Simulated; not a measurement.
# KSrCO3F(011) slab (56 atoms): cost and accuracy of settings, part 2 of 4

Aim: see how far forces, energy and gap of KSrCO3F(011) slab (56 atoms) move when the settings change, and what each change costs. A setting counts as converged where the r.m.s. difference of forces stays under 1 % of the r.m.s. force.

Kohn-Sham DFT, PBE, PAW (set soft_2), plane waves.

The cell: 8 K, 8 Sr, 8 C, 24 O and 8 F. Beside vacuum, support functions can miss their usual error bounds without a warning.

So far. Step 3 (Functional BLYP): Forces differ from the reference by 98 meV/Å r.m.s., 2.7 % of their size; the gap by -0.023 eV. Step 4 (R2SCAN+rVV10 (500 eV)): Forces differ from the reference by 201 meV/Å r.m.s., 5.5 % of their size; the gap by +0.52 eV. It took 2.1 min and 10 cycles; the reference's time can't be set against it, since the two runs asked for unlike analyses.

### 5. Support functions medium

With localised support functions most steps grow linearly with size, though the diagonalisation grows faster unless the density matrix is cut; this run measures error and cost at this size. Besides, the program derives a nominal cutoff of 631 eV for this run, against the reference's 420.

This step: Kohn-Sham DFT, PBE, PAW (set soft_2), localised support functions (medium).

Contents of input.yaml:

```yaml
crystal:
  lattice:
    - [10.5196, 0.0, 0.0]
    - [-5.2598, 13.084, 0.0]
    - [0.0, 0.0, 20.45744]
  atoms:
    [... the 56 atom lines of step 2 ...]
kpoints:
  mp_grid: { grid: [2, 1, 1] }
hamiltonian:
  xc: pbe
scf:
  occupations: { method: fermi_dirac, width: 0.05 }
  eigensolver: { kind: { support_functions: { accuracy: medium } } }
  mixing: { beta: 0.4 }
  max_iter: 150
output:
  forces: true
  eigenvalues: true
```

Started as:

```console
$ dft run input.yaml --threads 8 --pin off --max-ram 15872MiB --backend cpu --events-out ev --progress --plain --runs-dir out
```

Numbers of over 12 decimals in the logs are rounded to 6 here.

Log:

```text
Warning: scf.eigensolver.kind.support_functions: disabling space-group detection — the functions' gradient is summed over unrotated k-points, so no spatial operation reduces the k-mesh or symmetrises the density; time reversal is kept, so that k and −k are solved as one point where they differ and the mesh holds both, and exact exchange and, on two spinor components, a DFT+U term hold to it where the run has them: [...]
Warning: basis.ecutwfc = 631 eV, auto-derived: no grid that the accuracy of the support functions lays serves the files at the lower one that their records recommend; a deck with other species or settings can derive another value
settings of this run that can trade accuracy for cost: scf.eigensolver.kind.support_functions [...]
[...]
Crystal: 56 atoms, lattice volume = 2815.730 Å³
Basis set: ecut = 631 eV, 101303 PW (Γ), exchange–correlation on 180×240×360 points (8 copies of the dense FFT grid, shifted against one another)
Bands: 231, of which v1, the nominal top of the filled ones, is band 192 counted from 1 (191 counted from 0)
Symmetry: 1 space group operations
k-points: 2
[...]
SCF iter   1: F=—  HF=-62809.744172 eV  |F-HF|=—  |Δ(HF+E_count)|=         —  Δρ=7.01e-2  dr2=1.48e2  ethr=1.00e-1
[...]
SCF iter  12: F=—  HF=-62781.207351 eV  |F-HF|=—  |Δ(HF+E_count)|=   7.08e-4  Δρ=9.02e-6  dr2=2.09e-6  ethr=1.92e-9  κ⁻¹=3.1e-6(r=7)
SCF iter  13: F=-62781.207351 eV  HF=-62781.207351 eV  |F-HF|=2.01e-8  |Δ(HF+E_count)|=   9.08e-8  Δρ=3.13e-6  dr2=2.95e-7  ethr=5.43e-10
SCF 1 converged in 13 iterations: F = -62781.213866 eV  dr2 = 2.95e-7
[...]
SCF converged after 13 iterations
Stability not checked: this state was not tested for a lower state beside it, because the mixer in use, unlike msr1, does not test its closes by its own steps (another_mixer; see scf.mixing.algorithm and scf.lower_state_search)
Free energy (F): -62781.213866 eV
[...]
Internal energy: -62781.213865 eV  (E = F + TS)
E sigma→0 (E₀):  -62781.213866 eV
Entropy (-TS):   -0.000000 eV (-0.000 meV/atom)
Fermi energy:    -0.740662 eV
[...]
Σ components = -62781.213866   (vs F -62781.213866, Δ=0.00e0)
--- Forces (eV/Å), atoms counted from 1 ---
  atom   1  K      0.04942920    -0.39148549    -0.23506351
  atom   2  Sr    -0.29690092     2.43663060    -1.18694517
  atom   3  C      1.87851746     4.35613312     3.90066685
  atom   4  O     -2.18152172    -1.74657260    -1.01444509
[...]
atom  56  F     -0.12076397     0.85948680    -1.03985510
  max |Σ_I F_I| component: 9.89e-4 eV/Å
--- Band table (eV) ---
[...]
```

It took 93 s on 8 threads of Arm Neoverse V2, shared host; peak memory 6.2 GiB; 12 min of CPU time.

The program notes that the band table was not solved further than the SCF left it and it switched symmetry off.

Keys that differ from the reference: support_functions.accuracy = "medium", scf.max_iter = 150 and scf.mixing.beta = 0.4.

Forces differ from the reference by 8.5 meV/Å r.m.s., 0.23 % of their size, well within a tolerance of 1 %; the energy by -5.3 meV/atom. It took 93 s and 13 cycles; the reference's time can't be set against it, since the two runs asked for unlike analyses.

### 6. Cutoff 600 eV

The basis is enlarged, to see how much basis error the reference still holds. It goes from 420 to 600 eV.

This step: Kohn-Sham DFT, PBE, PAW (set soft_2), plane waves.

input.yaml, the sections that differ from step 5:

```yaml
scf:
  occupations: { method: fermi_dirac, width: 0.05 }
output:
  forces: true
  populations: true
  dos:
    method: { smearing: { sigma: 0.1 } }
    de: 0.1
    projected: { site_lists: { C: [C], F: [F], K: [K], O: [O], Sr: [Sr] } }
  eigenvalues: true
basis:
  ecutwfc: "600 eV"
# crystal, kpoints, hamiltonian: as in step 5
```

Log:

```text
[...]
Crystal: 56 atoms, lattice volume = 2815.730 Å³
Basis set: ecut = 600 eV, 93921 PW (Γ), exchange–correlation on 180×240×360 points (8 copies of the dense FFT grid, shifted against one another)
Bands: 248, of which v1, the nominal top of the filled ones, is band 192 counted from 1 (191 counted from 0)
Symmetry: 1 space group operations
[...]
k-points: 2
[...]
SCF iter   1: F=—  HF=-62781.183289 eV  |F-HF|=—  |Δ(HF+E_count)|=         —  Δρ=2.88e-3  dr2=3.05e-1  ethr=1.77e-3  ⟨swp⟩=9.5  Hψ=2813  notcnv=0  defer=78
[...]
SCF iter   9: F=—  HF=-62781.146587 eV  |F-HF|=—  |Δ(HF+E_count)|=   3.45e-7  Δρ=2.66e-6  dr2=1.42e-7  ethr=2.60e-11  ⟨swp⟩=25.5  Hψ=4061  notcnv=0
SCF iter  10: F=-62781.146587 eV  HF=-62781.146587 eV  |F-HF|=1.87e-8  |Δ(HF+E_count)|=   4.93e-8  Δρ=1.07e-6  dr2=1.75e-8  ethr=2.60e-11  ⟨swp⟩=7.5  Hψ=1860  notcnv=0
SCF 1 converged in 10 iterations: F = -62781.146587 eV  dr2 = 1.75e-8
[...]
SCF converged after 10 iterations
Free energy (F): -62781.146587 eV
[...]
Internal energy: -62781.146586 eV  (E = F + TS)
E sigma→0 (E₀):  -62781.146587 eV
Entropy (-TS):   -0.000000 eV (-0.000 meV/atom)
Fermi energy:    -0.740602 eV
[...]
Σ components = -62781.146587   (vs F -62781.146587, Δ=0.00e0)
--- Forces (eV/Å), atoms counted from 1 ---
  atom   1  K      0.04931876    -0.39128994    -0.23538160
  atom   2  Sr    -0.29680021     2.43683664    -1.18741156
  atom   3  C      1.87925583     4.35889467     3.90385391
  atom   4  O     -2.18106185    -1.74617586    -1.01405688
[...]
atom  56  F     -0.12072682     0.85968863    -1.04004308
  max |Σ_I F_I| component: 2.76e-4 eV/Å
--- Band table (eV) ---
[...]
--- Löwdin populations: 56 sites ---
  site symbol       q [e]
     0      K      8.1628
     1     Sr      8.1844
     2      C      3.3334
[...]
55      F      7.7848
  spilling = 0.010689 (of n_electrons = 384.000000)
```

It took 47 s on 8 threads; peak memory 11 GiB; 6.1 min of CPU time.

Forces differ from the reference by 5.3 meV/Å r.m.s., 0.15 % of their size, well within a tolerance of 1 %; the energy by -4.1 meV/atom. It took 47 s and 10 cycles; the reference's time can't be set against it, since the two runs asked for unlike analyses.

### 7. Spin polarised

Spin is switched on, but no starting moments are typed.

Changes to input.yaml since step 6:

```diff
@@ -21,3 +21,3 @@
   eigenvalues: true
-basis:
-  ecutwfc: "600 eV"
+magnetization:
+  spin_polarized: true
```

Log:

```text
[...]
Crystal: 56 atoms, lattice volume = 2815.730 Å³
Basis set: ecut = 420 eV, 55111 PW (Γ), exchange–correlation on 144×192×288 points (8 copies of the dense FFT grid, shifted against one another)
Bands: 248, of which v1, the nominal top of the filled ones, is band 192 counted from 1 (191 counted from 0)
Symmetry: 1 space group operations
[...]
k-points: 2
[...]
SCF iter   1: F=—  HF=-62830.779246 eV  |F-HF|=—  |Δ(HF+E_count)|=         —  Δρ=3.57e-2 (↑3.57e-2 ↓3.57e-2)  dr2=1.53e2  dr2_m=0.00e0  M=0.000 μB ∫|m|=0.000 μB  β_m=0.30  ethr=3.10e-3  ⟨swp⟩=9.5  Hψ=2751  notcnv=0  defer=42
[...]
spin=Collinear: Resta preconditioning applied to the charge; magnetization (m = ρ↑ − ρ↓) channel mixes plain (no charge-response kernel on spin).
SCF iter   2: F=—  HF=-62788.170231 eV  |F-HF|=—  |Δ(HF+E_count)|=    4.26e1  Δρ=1.29e-2 (↑1.29e-2 ↓1.29e-2)  dr2=2.36e1  dr2_m=0.00e0  M=0.000 μB ∫|m|=0.000 μB  β_m=0.37  ethr=3.10e-3  ⟨swp⟩=3.0  Hψ=1136  notcnv=0  defer=101
SCF iter   3: F=—  HF=-62781.802889 eV  |F-HF|=—  |Δ(HF+E_count)|=    6.37e0  Δρ=7.08e-3 (↑7.08e-3 ↓7.08e-3)  dr2=4.11e0  dr2_m=0.00e0  M=0.000 μB ∫|m|=0.000 μB  β_m=0.52  ethr=3.10e-3  ⟨swp⟩=3.0  Hψ=941  notcnv=0  defer=103
[...]
SCF iter  14: F=—  HF=-62780.918294 eV  |F-HF|=—  |Δ(HF+E_count)|=   4.80e-7  Δρ=1.50e-6 (↑1.50e-6 ↓1.50e-6)  dr2=1.59e-7  dr2_m=0.00e0  M=0.000 μB ∫|m|=0.000 μB  β_m=0.55  ethr=7.52e-10  ⟨swp⟩=2.0  Hψ=721  notcnv=0  defer=92
SCF iter  15: F=-62780.918294 eV  HF=-62780.918294 eV  |F-HF|=4.58e-8  |Δ(HF+E_count)|=   5.07e-8  Δρ=8.51e-7 (↑8.51e-7 ↓8.51e-7)  dr2=6.58e-8  dr2_m=0.00e0  M=0.000 μB ∫|m|=0.000 μB  ethr=2.60e-11  ⟨swp⟩=28.5  Hψ=3255  notcnv=0
SCF 1 converged in 15 iterations: F = -62780.918294 eV  dr2 = 6.58e-8
[...]
SCF converged after 15 iterations
Magnetization: 0.0000 μB (192.0000 up, 192.0000 down)
Absolute magnetization: 0.0000 μB (∫|ρ↑−ρ↓|)
[...]
Per-site moments (μB) at R_I (Å): [(0.0, 1.093744), (0.0, 0.957039), (0.0, 0.500610), (0.0, 0.587389), (0.0, 0.555784), (0.0, 0.500610), (0.0, 0.983800), (0.0, 1.184039), [...]
Free energy (F): -62780.918294 eV
[...]
Internal energy: -62780.918294 eV  (E = F + TS)
E sigma→0 (E₀):  -62780.918294 eV
Entropy (-TS):   -0.000000 eV (-0.000 meV/atom)
Fermi energy:    -0.740616 eV
[...]
Σ components = -62780.918294   (vs F -62780.918294, Δ=0.00e0)
--- Forces (eV/Å), atoms counted from 1 ---
  atom   1  K      0.04934180    -0.39118874    -0.23538558
  atom   2  Sr    -0.29681216     2.43611294    -1.18785208
  atom   3  C      1.88300703     4.36380726     3.90878825
  atom   4  O     -2.18108996    -1.74629238    -1.01430261
[...]
atom  56  F     -0.12083816     0.86036822    -1.04039491
  max |Σ_I F_I| component: 8.34e-5 eV/Å
--- Band table (eV) ---
[...]
--- Löwdin populations: 56 sites ---
  site symbol       q [e]    m [muB]
     0      K      8.1627     0.0000
     1     Sr      8.1843     0.0000
     2      C      3.3330     0.0000
[...]
55      F      7.7855     0.0000
  spilling = 0.010659 (of n_electrons = 384.000000)
```

Wall time 43 s (8 threads); peak memory 9.8 GiB.

The program notes that spin was on with no starting moments.

Forces differ from the reference by 0.025 meV/Å r.m.s., 7.0e-4 % of their size. It took 43 s and 15 cycles; the reference's time can't be set against it, since the two runs asked for unlike analyses. The run ended on the unpolarised solution; from a start without moments that doesn't show that none is preferred.

The run gave:

* free energy: -62780.9183 eV
* free energy per atom: -1121.0878 eV/atom
* SCF cycles: 15
* r.m.s. force component: 3.663 eV/Å
* longest force: 21.91 eV/Å
* Fermi energy: -0.7406 eV
* gap (highest filled to lowest empty level): 1.556 eV
* spilling of the projection: 0.01066

Length of the force by element and coordination:

| element | coordination | atoms | mean length of the force (eV/Å) | spread | least | most |
| --- | --- | --- | --- | --- | --- | --- |
| C | all | 8 | 10.7 | 4.76 | 6.10 | 21.8 |
| F | all | 8 | 0.913 | 0.424 | 0.160 | 1.40 |
| F | 2 | 4 | 1.17 | 0.195 | 0.877 | 1.40 |
| F | 5 | 4 | 0.659 | 0.438 | 0.160 | 1.36 |
| K | all | 8 | 0.565 | 0.219 | 0.312 | 0.960 |
| K | 6 | 4 | 0.697 | 0.209 | 0.374 | 0.960 |
| K | 7 | 4 | 0.433 | 0.132 | 0.312 | 0.638 |
| O | all | 24 | 5.15 | 4.45 | 0.432 | 21.9 |
| O | 3 | 8 | 4.83 | 2.59 | 1.89 | 10.1 |
| O | 4 | 4 | 3.18 | 1.77 | 1.33 | 5.35 |
| O | 5 | 12 | 6.03 | 5.66 | 0.432 | 21.9 |
| Sr | all | 8 | 1.95 | 0.675 | 0.965 | 2.90 |
| Sr | 6 | 4 | 2.02 | 0.645 | 1.02 | 2.73 |
| Sr | 7 | 4 | 1.88 | 0.697 | 0.965 | 2.90 |

Löwdin charges by element and coordination (they lack the spilled electrons, 0.073 e an atom on average):

| element | coordination | atoms | mean charge (e) | spread | least | most |
| --- | --- | --- | --- | --- | --- | --- |
| C | all | 8 | 0.656 | 0.0251 | 0.612 | 0.700 |
| F | all | 8 | -0.790 | 0.0049 | -0.797 | -0.784 |
| F | 2 | 4 | -0.795 | 0.0013 | -0.797 | -0.794 |
| F | 5 | 4 | -0.786 | 8.0e-4 | -0.786 | -0.784 |
| K | all | 8 | 0.845 | 0.006 | 0.837 | 0.856 |
| K | 6 | 4 | 0.850 | 0.0043 | 0.846 | 0.856 |
| K | 7 | 4 | 0.840 | 0.0016 | 0.837 | 0.842 |
| O | all | 24 | -0.666 | 0.0997 | -0.855 | -0.464 |
| O | 3 | 8 | -0.636 | 0.0908 | -0.747 | -0.464 |
| O | 4 | 4 | -0.667 | 0.113 | -0.855 | -0.566 |
| O | 5 | 12 | -0.687 | 0.0953 | -0.804 | -0.486 |
| Sr | all | 8 | 1.80 | 0.0182 | 1.77 | 1.82 |
| Sr | 6 | 4 | 1.82 | 0.0046 | 1.81 | 1.82 |
| Sr | 7 | 4 | 1.78 | 0.0073 | 1.77 | 1.79 |

Density of states as counts of states in windows of 1 eV (from the Fermi level), total and the larger projections:

| from (eV) | to (eV) | total up | total down | O p | F p | C p | Sr p | K p |
| --- | --- | --- | --- | --- | --- | --- | --- | --- |
| -18 | -17 | 16.4 | 16.4 | 0.4 | 0.2 | 0.5 | 28.7 | 0.0 |
| -17 | -16 | 4.6 | 4.6 | 0.1 | 0.1 | 0.0 | 8.4 | 0.1 |
| -16 | -15 | 11.4 | 11.4 | 0.1 | 0.0 | 0.0 | 0.0 | 22.6 |
| -15 | -14 | 12.5 | 12.5 | 0.1 | 0.0 | 0.0 | 0.0 | 24.8 |
| -14 | -11 | 0.0 | 0.0 | 0.0 | 0.0 | 0.0 | 0.0 | 0.0 |
| -11 | -10 | 5.0 | 5.0 | 5.8 | 0.0 | 0.8 | 0.1 | 0.1 |
| -10 | -9 | 6.5 | 6.5 | 8.1 | 0.0 | 1.8 | 0.1 | 0.0 |
| -9 | -8 | 8.6 | 8.6 | 10.6 | 0.0 | 2.9 | 0.1 | 0.1 |
| -8 | -7 | 6.9 | 6.9 | 8.8 | 0.1 | 3.2 | 0.0 | 0.0 |
| -7 | -6 | 14.3 | 14.3 | 6.7 | 17.3 | 1.9 | 0.2 | 0.0 |
| -6 | -5 | 7.4 | 7.4 | 8.5 | 5.5 | 0.1 | 0.1 | 0.0 |
| -5 | -4 | 9.7 | 9.7 | 18.2 | 0.2 | 0.1 | 0.1 | 0.0 |
| -4 | -3 | 17.8 | 17.8 | 20.6 | 13.3 | 0.2 | 0.2 | 0.0 |
| -3 | -2 | 13.0 | 13.0 | 15.1 | 9.9 | 0.1 | 0.1 | 0.0 |
| -2 | -1 | 5.1 | 5.1 | 9.7 | 0.0 | 0.1 | 0.0 | 0.0 |
| -1 | 0 | 1.8 | 1.8 | 3.5 | 0.0 | 0.0 | 0.0 | 0.0 |
| 0 | 1 | 0.6 | 0.6 | 0.0 | 0.0 | 0.0 | 0.0 | 0.0 |
| 1 | 2 | 4.7 | 4.7 | 0.4 | 0.1 | 0.2 | 0.0 | 0.0 |
| 2 | 3 | 9.6 | 9.6 | 2.6 | 0.1 | 2.9 | 0.0 | 0.0 |
| 3 | 4 | 16.3 | 16.3 | 2.4 | 0.2 | 2.6 | 0.0 | 0.0 |

Between -26 and -18 eV lie 68 more states.

The stored curve holds about 350 of the 384 electrons; the rest, give or take the few that broadening carries across the Fermi level, lie in deeper levels below its range.

The levels nearest the highest filled one (over half full), pooled over k-points and spins:

| level less the highest filled one (eV) | occupation |
| --- | --- |
| -0.0209 | 1 |
| -0.0209 | 1 |
| -0.0095 | 1 |
| -0.0095 | 1 |
| 0 | 1 |
| 0 | 1 |
| 1.56 | 0 |
| 1.56 | 0 |
| 1.91 | 0 |
| 1.91 | 0 |
| 2.02 | 0 |
| 2.02 | 0 |

(Part 2 of 4 ends here.)

[Logs are printed without paths, hosts, clocks, repeated set-up lines and the standing remarks that a program may print on its own settings, such as how far it seeks lower states.]

[Hosts, paths, dates, database ids (printed as entryN), source tags and the programs' standing remarks are cut or masked in the printed files.]
